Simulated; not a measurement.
# MgS (F-43m): V_S-H, q = +1, part 2 of 2

One charge state (+1) of a complex in MgS (F-43m), run in a cell of 54 host atoms with 1 S taken out and 1 H put in.

Plane-wave PAW DFT, r2SCAN; relaxation and single points of a defect supercell at fixed charge in a uniform background.

So far: The starting structure; Relaxing the atoms, r2SCAN.

## Step 2: Relaxing the atoms, r2SCAN (continued)

Level of this step: plane-wave PAW DFT, r2SCAN; relaxation of all atoms of a defect supercell at fixed charge in a uniform background; PAW set soft_1.

Relaxation path:

```
step  energy less that of the first step (eV)  largest force component (eV/Å)
   1                                   0.0000                          0.6481
   2                                  -0.5515                          0.2839
   3                                  -0.6810                          0.1525
   4                                  -0.7655                          0.2055
   5                                  -0.8563                          0.2258
   6                                  -0.9372                          0.2901
   7                                  -0.9761                          0.0736
   8                                  -0.9743                          0.0766
   9                                  -0.9813                          0.0222
  10                                  -0.9829                          0.0324
  11                                  -0.9842                          0.0263
  12                                  -0.9840                          0.0244
  13                                  -0.9851                          0.0068
```

Relaxation steps 8, 12 were tried and not accepted.

The atoms that moved most (Å, from the sites as typed, ahead of the random displacement, the mean shift of all atoms taken out):

```
atom      dx      dy      dz  length
 H54  -0.361   0.631   0.487   0.875
Mg32  -0.135  -0.126  -0.147   0.236
Mg44   0.148   0.109  -0.126   0.223
Mg27   0.142  -0.117   0.125   0.223
Mg28  -0.113   0.114   0.130   0.207
 S33  -0.092  -0.090  -0.107   0.167
 S43   0.101   0.070  -0.097   0.156
 S12  -0.086   0.071   0.087   0.141
```

The largest force component ends at 0.0068 eV/Å, within the tolerance of 0.02 eV/Å. The energy fell by 0.99 eV, counted from the randomly displaced start.

The atoms nearest to the centre after the run:

```
atom  distance (Å)
 H54         1.070
Mg44         2.367
Mg27         2.369
Mg32         2.376
Mg28         2.388
 S43         3.864
 S33         3.871
 S12         3.884
 S22         3.893
```

Neighbours of the added atoms: H54: Mg28 1.88, Mg44 1.88, Mg32 3.12 Å.

## Step 3: Single point

The relaxed structure is kept and the sampling changed to a 2×2×2 shifted mesh. This run also reports how far each state near the gap is spread, and the spin density at the nuclei.

The sampling is now a 2×2×2 shifted mesh.

File qp1_M2.point/input.yaml:

```yaml
crystal:
  checkpoint: "../qp1_M2.relax.run"
  host: checkpoint
total_charge: 1
basis:
  ecutwfc: 500
  xc_grid: 2
hamiltonian:
  xc: r2scan
  pseudopotentials: { kind: paw, paw: { folder: soft_1 } }
kpoints:
  mp_grid: { grid: [2, 2, 2], shift: [0.5, 0.5, 0.5] }
magnetization:
  spin_polarized: true
  initial_magnetization: 2
  spin_locking: { lock_magnetization: hard }
scf:
  occupations: { method: fermi_dirac, width: 0.01 }
  max_iter: 100
output:
  forces: true
  eigenvalues: true
  charged_corrections:
    epsilon: 4.14
    static_epsilon: 6.73
    defect_position: [0.416667, 0.416667, 0.416667]
  eigenstates: { localisation: true }
  populations: true
  efg: {}
  band_densities: [{ bands: [v1, v1] }, { bands: [c1, c1] }]
  write_density: true
  write_potential: true
  volumetric_format: npy
checkpoint:
  read: "../qp1_M2.relax.run"
  write: "../qp1_M2.point.run"
  compress: false
  write_wavefunctions: false
  write_every: 100000
```

Command:

```
$ dft run input.yaml --threads 4 --pin off --max-ram 15073MiB --backend cpu --events-out ev --progress --plain --runs-dir out
```

Numbers of over 12 decimals in the logs are rounded to 6 here.

Log:

```text
[...]
crystal.checkpoint: the structure is that of <dir>, a `relax` run, at its step 13: its result, under r2scan at a charge of 1 e; 54 atoms read, 0 with a starting moment; crystal.structure_sha256 for this input is
[...]
Crystal: 54 atoms, lattice volume = 1226.153 Å³
Basis set: ecut = 500 eV, 30923 PW (Γ), exchange–correlation on 180×180×180 points (8 copies of the dense FFT grid, shifted against one another)
Bands: 268, of which v1, the nominal top of the filled ones, is band 213 counted from 1 (212 counted from 0)
Symmetry: 1 space group operations
[...]
k-points: 4 of 8 (time reversal used)
[...]
Stability of the state it starts from, as read at its close in the collinear treatment: not read, because the mixer in use, unlike msr1, does not test its closes by its own steps (another_mixer); its run was given moments
Starting moments: Σ|m| = 2 μB on 54 of 54 sites; this step starts from the density that it was given
[...]
SCF iter   1: F=—  HF=-75666.523535 eV  |F-HF|=—  |Δ(HF+E_count)|=         —  Δρ=1.19e-3 (↑4.38e-4 ↓1.19e-3)  dr2=3.07e-2  dr2_τ=1.91e-4  dr2_m=3.62e-3  M=2.000 μB ∫|m|=2.110 μB  β_m=1.20  ethr=7.10e-6  ⟨swp⟩=12.5  Hψ=16392  notcnv=0  defer=39
[...]
spin=Collinear: Kerker preconditioning applied to the charge; magnetization (m = ρ↑ − ρ↓) channel mixes plain (no charge-response kernel on spin).
SCF iter   2: F=—  HF=-75666.529777 eV  |F-HF|=—  |Δ(HF+E_count)|=   6.24e-3  Δρ=7.10e-4 (↑4.90e-4 ↓7.10e-4)  dr2=2.46e-2  dr2_τ=2.12e-5  dr2_m=2.23e-4  M=2.000 μB ∫|m|=2.105 μB  β_m=1.20  ethr=7.10e-6  ⟨swp⟩=3.4  Hψ=3537  notcnv=0  defer=194  κ⁻¹=1.0e0(r=1)
[...]
SCF iter  13: F=-75666.524575 eV  HF=-75666.524575 eV  |F-HF|=1.29e-8  |Δ(HF+E_count)|=  8.00e-10  Δρ=4.71e-7 (↑4.71e-7 ↓4.36e-7)  dr2=8.82e-9  dr2_τ=5.37e-11  dr2_m=3.28e-10  M=2.000 μB ∫|m|=2.105 μB  ethr=7.99e-12  ⟨swp⟩=8.5  Hψ=12127  notcnv=0
SCF 1 converged in 13 iterations: F = -75666.524575 eV  dr2 = 8.82e-9
[...]
this state was not tested for a lower state beside it, because the mixer in use, unlike msr1, does not test its closes by its own steps (another_mixer; see scf.mixing.algorithm and scf.lower_state_search)
SCF converged after 13 iterations
Magnetization: 2.0000 μB (214.0000 up, 212.0000 down)
Absolute magnetization: 2.0990 μB (∫|ρ↑−ρ↓|, with the PAW one-centre terms)
[...]
Per-site moments (μB) at R_I (Å): [(0.000842774, 1.008545), (0.026449, 1.008545), (0.0023715, 1.009190), [... 51 left out ...]
Free energy (F): -75666.524575 eV
[...]
Internal energy: -75666.519906 eV  (E = F + TS)
E sigma→0 (E₀):  -75666.522241 eV
Entropy (-TS):   -0.004669 eV (-0.086 meV/atom)
Fermi energy:    3.969376 (↑ 6.225351, ↓ 2.604161) eV
[...]
--- Forces (eV/Å), atoms counted from 1 ---
  atom   1  Mg    -0.03388954     0.03624209    -0.02148535
  atom   2  S      0.00307701    -0.01594386    -0.00351448
  [... 9 atoms left out ...]
  atom  12  S      0.00501487     0.00311179    -0.00651045
  [... 9 atoms left out ...]
  atom  22  S      0.03552469    -0.04212190     0.01323961
  [... 4 atoms left out ...]
  atom  27  Mg     0.00521371    -0.00358298     0.02043772
  atom  28  Mg     0.00363781    -0.00269957     0.01858456
  [... 3 atoms left out ...]
  atom  32  Mg    -0.02938924     0.02427335    -0.02913426
  atom  33  S      0.02188584    -0.03485430     0.00514958
  [... 5 atoms left out ...]
  atom  39  S      0.01462978    -0.00734693    -0.00432635
  [... 3 atoms left out ...]
  atom  43  S     -0.00102609    -0.00077849     0.00058095
  atom  44  Mg     0.01294266    -0.00144849     0.00301292
  [... 9 atoms left out ...]
  atom  54  H     -0.03752278    -0.01112315    -0.03825949
  max |Σ_I F_I| component: 3.48e-2 eV/Å
--- PAW observables at the nuclei: V_zz in 10²¹ V/m², potentials from the cell's mean, atoms counted from 1 ---
  [... 22 lines on atoms farther from the defect left out ...]
  atom  12  S  V_zz =    +1.635353   η = 0.9875   by run symmetry: allowed
            electrostatic potential = -1630.037924 V   contact ρ = 19864.620803 e/Å³   contact ρ_s (e/Å³): all electrons +0.121812, valence +0.113109
  [... 18 lines on atoms farther from the defect left out ...]
  atom  22  S  V_zz =    +1.574869   η = 0.4390   by run symmetry: allowed
[...]
atom  27  Mg V_zz =    +1.142149   η = 0.7610   by run symmetry: allowed
[...]
atom  28  Mg V_zz =    +1.226212   η = 0.2615   by run symmetry: allowed
[...]
atom  32  Mg V_zz =    +1.291374   η = 0.6250   by run symmetry: allowed
[...]
atom  33  S  V_zz =    +1.351175   η = 0.4473   by run symmetry: allowed
[...]
atom  39  S  V_zz =    -0.572057   η = 0.9993   by run symmetry: allowed
[...]
atom  43  S  V_zz =    +1.641181   η = 0.9938   by run symmetry: allowed
[...]
atom  44  Mg V_zz =    +1.228484   η = 0.2664   by run symmetry: allowed
[...]
atom  54  H  V_zz =    +0.847857   η = 0.0475   by run symmetry: allowed
[...]
--- Charged-cell corrections in eV (Makov–Payne, q = +1.000 e, ε = 4.140 of the electrons, 6.730 with the ions) ---
[...]
E_corr1          = +0.469295  (monopole, q²α_M/2εL)
  F Makov-Payne    = n/a  (the rows are of the electrons' constant alone; dft place-levels tells what screens the charge)
[...]
--- Band table (eV; the first three rows and the last of 8) ---
[...]
[... further k-points left out ...]
--- Löwdin populations: 54 sites ---
  site symbol       q [e]    m [muB]
     0     Mg      8.5623    -0.0019
     1      S      7.2887     0.0399
  [... 9 atoms left out ...]
    11      S      7.2791     0.0355
  [... 9 atoms left out ...]
    21      S      7.2867     0.0583
  [... 4 atoms left out ...]
    26     Mg      8.7586     0.2518
    27     Mg      8.5612    -0.0022
  [... 3 atoms left out ...]
    31     Mg      8.7382     0.2297
    32      S      7.2875     0.0536
  [... 5 atoms left out ...]
    38      S      7.2961     0.0337
  [... 3 atoms left out ...]
    42      S      7.2786     0.0361
    43     Mg      8.5613    -0.0022
  [... 9 atoms left out ...]
    53      H      1.6655     0.0375
  spilling = 0.007682 (of n_electrons = 426.000000)
--- Band densities, each state counted as filled ---
  window                                       electrons  max residual (eV)  cut levels
  bands: [v1, v1]                    1.000000 + 1.000000             1.1e-6           0
  bands: [c1, c1]                    1.000000 + 1.000000             4.9e-4           0
```

The job ended after 5.7 min (4 threads of Intel Xeon Platinum 8259CL at 2.50GHz (Skylake/Cascade Lake), shared host; peak memory 8.3 GiB; 22 min of CPU time).

Under r2SCAN at a 2×2×2 shifted mesh the largest force component on this structure is 0.05 eV/Å.

States next to the filling edge at the first k-point, on the run's own zero (eigenstates.tsv). The participation number counts the atoms that a state is spread over, of 54; bands count from 0.

```
spin  band  energy (eV)  occupation  participation  largest share on  share
down   205        2.412        1.00           31.6               S47   0.05
down   206        2.417        1.00           23.5               S51   0.08
down   207        2.434        1.00           28.5                S8   0.07
down   208        2.458        1.00           29.6               S43   0.06
down   209        2.498        1.00           28.8               S53   0.06
down   210        2.527        1.00           30.8               S33   0.05
down   211        2.635        0.04           29.6               S33   0.05
down   212        2.663        0.00           31.4               S14   0.05
down   213        6.679        0.00           11.9              Mg27   0.19
down   214        7.365        0.00           46.8              Mg27   0.05
down   215        7.569        0.00           38.0              Mg32   0.08
  up   208        2.396        1.00           29.7               S12   0.06
  up   209        2.438        1.00           29.0               S53   0.06
  up   210        2.460        1.00           30.6               S33   0.06
  up   211        2.574        1.00           29.8               S33   0.05
  up   212        2.591        1.00           31.5               S14   0.05
  up   213        5.325        1.00            6.1              Mg27   0.27
  up   214        7.196        0.00           38.9              Mg32   0.07
  up   215        7.441        0.00           33.8              Mg32   0.08
  up   216        7.567        0.00           46.2              Mg27   0.05
  up   217        7.598        0.00           27.7              Mg28   0.08
  up   218        7.749        0.00           43.4              Mg44   0.05
```

Löwdin populations of the atoms near the centre, and their excess over far atoms of the same element, which can also hold differences between inequivalent host sites (the log counts sites from 0):

```
atom  distance from the centre (Å)  electrons  excess
 H54                          1.07      1.666       -
Mg44                          2.37      8.561  -0.001
Mg27                          2.37      8.759   0.197
Mg32                          2.38      8.738   0.176
Mg28                          2.39      8.561  -0.001
 S43                          3.86      7.279  -0.007
 S33                          3.87      7.288   0.001
 S12                          3.88      7.279  -0.007
```

The largest moments in the atoms' spheres: Mg27 0.06, Mg32 0.05, S26 0.05, S10 0.05, H54 0.05, S16 0.04 μB.

Contact couplings A = (2/3) μ0 ge μB gN μN ρs / (2S h), for each element's most abundant magnetic isotope:

```
atom  isotope  distance from the centre (Å)  contact spin density (e/Å³)  A (MHz)
 H54       1H                          1.07                        0.178     59.1
Mg27     25Mg                          2.37                         1.82    -36.8
Mg32     25Mg                          2.38                         1.64    -33.3
 S26      33S                          4.04                        0.506     12.9
 S10      33S                          4.06                        0.504     12.8
 S31      33S                          4.05                        0.460     11.7
 S16      33S                          4.06                        0.460     11.7
 S22      33S                          3.89                        0.184      4.7
 S33      33S                          3.87                        0.147      3.7
 S43      33S                          3.86                        0.124      3.2
```

Spin density in the ac plane at fractional y = 0.417, through the centre, with atoms of S within 0.45 Å of it.

Ten even steps from '0' (-0.003 e/Å³) to '9' (0.067 e/Å³), each cell a mean:
```
0000000000000111100000000000000000
0000000000000000000000000000000000
0000000000000000000000000000000000
0000000000001100000000011000000000
0000000000011110000000011100000000
0000000000001100000000000000000000
0000010000000001110000000011100000
0000000000000001110000000001100000
0000000000000000000000000000000000
0000000000000000000000000000000000
0000000011000001000000000000000000
0110000112110001110000011000000000
1111000123321001211000011100000011
2201200135664200000000001000000011
1101320025798631000000000011100001
0000221012589863100000000011100000
0000000001246874311000000000000000
0000000000012444321000000000000000
0000000000000111111000000000000000
0000000000011000000000000000000000
1110000000013321000000011000000000
0100000000001112100000000000000000
0000110000000011110000000000000000
0000110000001122110000000000000000
```
Columns run along a (12.0 Å), rows up along c (12.0 Å). Atoms in or near the plane, at fractional coordinates: S at (0.08, 0.08), S at (0.08, 0.42), S at (0.10, 0.74), S at (0.42, 0.08), S at (0.42, 0.75), S at (0.74, 0.10), S at (0.75, 0.42), S at (0.75, 0.75).

Valence density in the ac plane at fractional y = 0.417, through the centre, with atoms of S within 0.45 Å of it. It is the smooth field of the valence electrons, not physical close to the nuclei.

Ten even steps from '0' (0.0 e/Å³) to '9' (1.6 e/Å³), each cell a mean:
```
0001111000000011111000000001000001
0000000000000000000000000000000000
0000000000011100000000111000000000
2221000000123321000000234310000001
3565310000136664200000256653100001
3643541000135425520000255245310001
1464463100013655641000125556520000
0135553100001245431000012344421000
0001221100000011111000100011110001
0000000000000000000000000000000000
1100000000000000000000111000000000
3331000000000011000000234310000001
5665310000000012100001256652100002
5523631000000001110000255246310001
2554652100000000000000135556520001
1235542112410000000000012344321000
0011111002961000000000000011110000
0000000000121000000000000000000000
1100000000011000000000111000000000
3331000000123320000001244310000001
5665310000136653100001365552100002
4633631000136435420000255245200001
2554652100024645631000135556410001
1245542100001355531000012343210000
```
Columns run along a (12.0 Å), rows up along c (12.0 Å). Atoms in or near the plane, at fractional coordinates: S at (0.08, 0.08), S at (0.08, 0.42), S at (0.10, 0.74), S at (0.42, 0.08), S at (0.42, 0.75), S at (0.74, 0.10), S at (0.75, 0.42), S at (0.75, 0.75).

Electrostatic potential energy in the ac plane at fractional y = 0.417, through the centre, with atoms of S within 0.45 Å of it. With pseudopotentials it is smooth inside the atoms' cores, unlike the true potential.

Ten even steps from '0' (-37 eV) to '9' (9 eV), each cell a mean:
```
7899999987668899999876678999998765
7889999998778899999988778999999887
8899999999988999999999888999999998
8889999999987789999999877799999999
7323699999972025899999840137999999
7201058999972010489999850112799999
8611017999987200168888884100588888
8874247888788864578876788755788877
6899889988767899999876678999999875
7889999998877899999988778999999987
8899999999988899999999888999999998
8789999999999999999999877799999999
4114799999999999999999840147999998
5011179999999999999999840102799998
8410058887889999999888884000589888
8874468874468999999877788755788777
7899999874026899999877788999999866
7899999987556899999998888999999987
8899999999888899999999989999999998
8789999999988889999999865799999999
5113799999973136999999710037999998
5011179999971011589999830103899999
8410048988886110278888884102798888
8864368887788743478876788766898777
```
Columns run along a (12.0 Å; values clipped at the 3rd and 97th percentile), rows up along c (12.0 Å). Atoms in or near the plane, at fractional coordinates: S at (0.08, 0.08), S at (0.08, 0.42), S at (0.10, 0.74), S at (0.42, 0.08), S at (0.42, 0.75), S at (0.74, 0.10), S at (0.75, 0.42), S at (0.75, 0.75).

From the caveats of place-levels on the r2SCAN run of this state at a 2×2×2 shifted mesh, each cut to its opening words:

- charge +1 (2 μB): it parts from the run at its places by a charge that spreads by about 3.6 Å along one vector (1.7 Å or more is wide), by its potential at epsilon 4.14, taken [...]
- charge +1 (2 μB): its moments are held at its close (magnetization.spin_locking), by a field of 1.365 eV a Bohr magneton, and its energy and levels are of the state that this [...]
- charge +1 (2 μB): flagged: stability check not made

## Step 4: Summary of results

```json
{
  "charge": "+1",
  "total moment": "2.00 μB, locked in the input",
  "energy over the lowest state of this charge, uncorrected": "3.51 eV",
  "energy gained in the first finished relaxation of this state as set up": "0.99 eV, from the start as set up",
  "largest displacement from the places given at the start": "0.87 Å",
  "atoms nearest to the centre": "H 1.07, Mg 2.37, Mg 2.37, Mg 2.38, Mg 2.39, S 3.86, S 3.87, S 3.88, S 3.89 Å",
  "states at the filling edge": "filled in part"
}
```

At charge +1 the cell relaxes by 0.99 eV from its start (a figure that depends in part on that start) in its first finished relaxation; after the last one (r2SCAN) atoms stand up to 0.87 Å from the places given at the start. place-levels (r2SCAN) holds charge +1 at 0 μB (lowest) and 2 μB (3.42 eV over the lowest), and puts (+2/+1) at 0.00 eV (with band filling) and (+1/0) at 3.21 eV above the valence top, with a gap of 4.14 eV. Another run of this charge, with another spin or start, lies 3.51 eV lower under r2SCAN at a 2×2×2 shifted mesh, so this is not the ground state. The energy fell by 0.985 eV from the randomly displaced start; against the sites as typed, H54 ends farthest off, by 0.87 Å, once the mean shift is taken out. Under r2SCAN at a 2×2×2 shifted mesh, some levels at the filling edge are filled in part, under a smearing of 0.01 eV. Under r2SCAN the spin or a carrier reads as spread out; as far as it is, those hyperfine couplings shrink as the cell grows and aren't those of a centre alone. What this leaves open: r2SCAN makes the gap too small and tends to spread out bound carriers.

[Logs are printed without paths, hosts, clocks, repeated set-up lines and the standing remarks that a program may print on its own settings, such as how far it seeks lower states.]

[Hosts, paths, dates, database ids (printed as entryN), source tags and the programs' standing remarks are cut or masked in the printed files.]

[A defect's name tells the site on which it was built; relaxed atoms can leave that site.]

[For some hosts the program warned that the k-mesh of the response run may be too coarse for force constants and the static dielectric constant; such warnings are not shown here.]
